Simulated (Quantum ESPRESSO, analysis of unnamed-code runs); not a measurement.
# Vibrations at O_P in AlP (F-43m) from displaced atoms (Quantum ESPRESSO), part 2 of 2

Aim: the highest vibrational modes at O_P in AlP (F-43m), charge 0, from forces under small displacements. Model: a cell of 54 host atoms with 1 P taken out and 1 O put in.

Quantum ESPRESSO 7.5; Quantum ESPRESSO plane-wave DFT, PBE, JTH 2.0 PBE potentials; relaxation and finite-displacement force constants of a defect supercell.

So far: Set-up; Relaxation.

## (2) Relaxation (continued)

Level of this step: Quantum ESPRESSO plane-wave DFT, PBE, JTH 2.0 PBE potentials; relaxation of all atoms of a defect supercell at fixed charge in a uniform background (Quantum ESPRESSO).

The steps of the relaxation (22 of 55):

| step | energy less that of the first step (eV) |
| --- | --- |
| 0 | 0.0000 |
| 3 | -0.7632 |
| 5 | -0.8513 |
| 8 | -0.8871 |
| 10 | -0.8897 |
| 13 | -0.8920 |
| 15 | -0.8928 |
| 18 | -0.8932 |
| 21 | -0.8938 |
| 23 | -0.8948 |
| 26 | -0.8984 |
| 28 | -0.9039 |
| 31 | -0.9290 |
| 33 | -0.9702 |
| 36 | -1.1208 |
| 39 | -1.1638 |
| 41 | -1.1724 |
| 44 | -1.1799 |
| 46 | -1.1821 |
| 49 | -1.1833 |
| 51 | -1.1838 |
| 54 | -1.1842 |

The atoms that moved most (Å):

| atom | dx | dy | dz | length |
| --- | --- | --- | --- | --- |
| O28 | 0.375 | -0.388 | -0.357 | 0.647 |
| Al45 | -0.170 | 0.267 | 0.055 | 0.321 |
| Al27 | 0.280 | 0.005 | 0.147 | 0.316 |
| Al29 | -0.113 | -0.186 | 0.117 | 0.247 |
| Al33 | -0.031 | 0.092 | -0.147 | 0.177 |
| P24 | 0.016 | -0.088 | 0.104 | 0.138 |
| P30 | -0.079 | -0.097 | -0.026 | 0.127 |
| P32 | -0.011 | 0.077 | -0.091 | 0.119 |

From the first step to the last the energy fell by 1.184 eV, and the largest move was 0.65 Å (O28).

## (3) Displaced atoms

Forces at +u and −u give one row of force constants by a central difference; the threshold is tighter, since small differences of forces are read.

4 atoms, the light atom and those nearest to it (Al27, O28, Al29 and Al33) are moved by ±0.015 Å along x, y and z, one at a time: 24 runs. The first:

Input file pw.in:

```
&CONTROL
  calculation = 'scf'
  prefix = 'pwscf'
  outdir = './tmp'
  pseudo_dir = './pseudo'
  tprnfor = .true.
  disk_io = 'low'
/
&SYSTEM
  ibrav = 0
  nat = 54
  ntyp = 3
  ecutwfc = 36
  ecutrho = 216
  nbnd = 117
  occupations = 'smearing'
  smearing = 'fd'
  degauss = 0.00073499
  nspin = 2
  starting_magnetization(1) = 0.1667
  starting_magnetization(2) = 0.1
  starting_magnetization(3) = 0.0833
  tot_magnetization = 1
  nosym = .true.
/
&ELECTRONS
  conv_thr = 1d-09
  electron_maxstep = 100
  mixing_beta = 0.3
  startingpot = 'file'
  startingwfc = 'file'
/
ATOMIC_SPECIES
Al    26.9815 Al.GGA_PBE-JTH.UPF
P     30.9738 P.GGA_PBE-JTH.UPF
O     15.9990 O.GGA_PBE-JTH.UPF
CELL_PARAMETERS angstrom
   0.0000000000    8.2606386929    8.2606386929
   8.2606386929    0.0000000000    8.2606386929
   8.2606386929    8.2606386929    0.0000000000
ATOMIC_POSITIONS crystal
Al     0.0014974202   -0.0011334804   -0.0008444227
P      0.0884719671    0.0805726908    0.0807621479
[... 24 atom lines left out ...]
Al     0.3307997375    0.3497928579    0.3503053150
O      0.3512863331    0.4376823506    0.4382936937
Al     0.3318194538    0.3489264520    0.6355542348
[... 3 atom lines left out ...]
Al     0.3316780300    0.6351533086    0.3493133863
P      0.4160757303    0.7406198963    0.4155557169
[... 10 atom lines left out ...]
Al     0.6945110799    0.3234748917    0.3238610181
[... 8 atom lines left out ...]
P      0.7455643868    0.7513118746    0.7516874908
K_POINTS gamma
```

Command:

```console
OMP_NUM_THREADS=1 mpirun -n 4 pw.x -in pw.in > pw.out
```

Log:

```text
[shortened: banners, details of potentials and solvers, and blank lines are left out]
[banner, memory and clock lines left out]
     file Al.GGA_PBE-JTH.UPF: wavefunction(s)  3S 0S 3P 0P renormalized
     file P.GGA_PBE-JTH.UPF: wavefunction(s)  0S 0P renormalized
     file O.GGA_PBE-JTH.UPF: wavefunction(s)  0S 2P 0P renormalized
     gamma-point specific algorithms are used
     bravais-lattice index     =            0
     lattice parameter (alat)  =      22.0764  a.u.
     unit-cell volume          =    7607.9470 (a.u.)^3
     number of atoms/cell      =           54
     number of atomic types    =            3
     number of electrons       =       217.00 (up: 109.00, down: 108.00)
     number of Kohn-Sham states=          117
     kinetic-energy cutoff     =      36.0000  Ry
     charge density cutoff     =     216.0000  Ry
     scf convergence threshold =      1.0E-09
     mixing beta               =       0.3000
     number of iterations used =            8  plain     mixing
[...]
total energy              =   -2553.93593652 Ry
     estimated scf accuracy    <       0.00099012 Ry
     total magnetization       =     1.00 Bohr mag/cell
[...]
iteration #  9     ecut=    36.00 Ry     beta= 0.30
[...]
k = 0.0000 0.0000 0.0000 ( 13863 PWs)   bands (ev):
   -14.0519  -6.4916  -5.5202  -5.4906  -5.4890  -5.4813  -5.4606  -5.4566
[...]
k = 0.0000 0.0000 0.0000 ( 13863 PWs)   bands (ev):
   -13.9771  -6.4834  -5.5050  -5.4831  -5.4819  -5.4799  -5.4530  -5.4482
[...]
the spin up/dw Fermi energies are     6.3002    5.6185 ev
!    total energy              =   -2553.93610008 Ry
[...]
estimated scf accuracy    <          7.1E-10 Ry
[...]
total magnetization       =     1.00 Bohr mag/cell
     absolute magnetization    =     1.16 Bohr mag/cell
     convergence has been achieved in   9 iterations
     Forces acting on atoms (cartesian axes, Ry/au):
     atom    1 type  1   force =    -0.00002047   -0.00003460    0.00001708
[...]
Total force =     0.006958     Total SCF correction =     0.000033
```

Force on O28 when it is itself moved (eV/Å):

| move | Fx | Fy | Fz |
| --- | --- | --- | --- |
| −x | 0.1061 | 0.0230 | 0.0371 |
| +x | -0.0974 | -0.0278 | -0.0121 |
| −y | 0.0272 | 0.0968 | -0.0121 |
| +y | -0.0236 | -0.1066 | 0.0370 |
| −z | 0.0264 | -0.0269 | 0.1111 |
| +z | -0.0228 | 0.0222 | -0.0912 |

## (4) The modes

The force constants among the moved atoms are symmetrised, corrected on the diagonal by the sum over all atoms, weighted by the masses and diagonalised.

Frequencies (cm⁻¹): 195, 195, 213, 280, 305, 305, 309, 309, 346, 381, 424, 427.

The highest, neighbours within 1.3 cm⁻¹ together:

| mode (cm⁻¹) | modes | mostly on | share |
| --- | --- | --- | --- |
| 427 | 1 | O28 | 0.73 |
| 424 | 1 | O28 | 0.73 |
| 381 | 1 | 3 Al atoms | 1.00 |
| 346 | 1 | 3 Al atoms | 0.82 |
| 309 | 2 | 3 Al atoms | 1.00 |
| 305 | 2 | 3 Al atoms | 0.99 |
| 280 | 1 | 3 Al atoms | 1.00 |
| 213 | 1 | O28 | 0.82 |

With one mass changed (modes that lie mostly on that atom and can be followed):

| atom | new mass (u) | mode (cm⁻¹) | with the new mass (cm⁻¹) | old over new |
| --- | --- | --- | --- | --- |
| O28 | 17.999 | 427 | 409 | 1.043 |
| O28 | 17.999 | 424 | 407 | 1.043 |
| O28 | 17.999 | 213 | 202 | 1.051 |

## (5) Results

```yaml
atoms_displaced: 4
highest_modes: 427, 424, 381, 346 cm⁻¹
highest_mode_lies_on: O28, share 0.73
```

**Reading.** The highest mode lies at 427 cm⁻¹, with a share of 0.73 on O28. In the relaxed cell the nearest neighbours of O28 are Al27 at 1.94 Å, Al29 at 1.94 Å and Al33 at 1.94 Å. A mass of 18.00 u on O28 moves the 427 cm⁻¹ mode to 409 cm⁻¹, a ratio of 1.043 against 1.061 for the atom alone on a fixed wall. The host's spectrum isn't part of this session; modes inside it are discrete here only because the other atoms are held. Limits: harmonic modes at zero temperature, one cell at the zone centre, and PBE's own bond lengths, which move frequencies by a few per cent; hydrogen in a bridge or a short hydrogen bond is strongly anharmonic, and modes on the outer displaced atoms depend on the cut.

[Logs are printed without paths, hosts, clocks, repeated set-up lines and the standing remarks that a program may print on its own settings, such as how far it seeks lower states.]

[Hosts, paths, dates, database ids (printed as entryN), source tags and the programs' standing remarks are cut or masked in the printed files.]
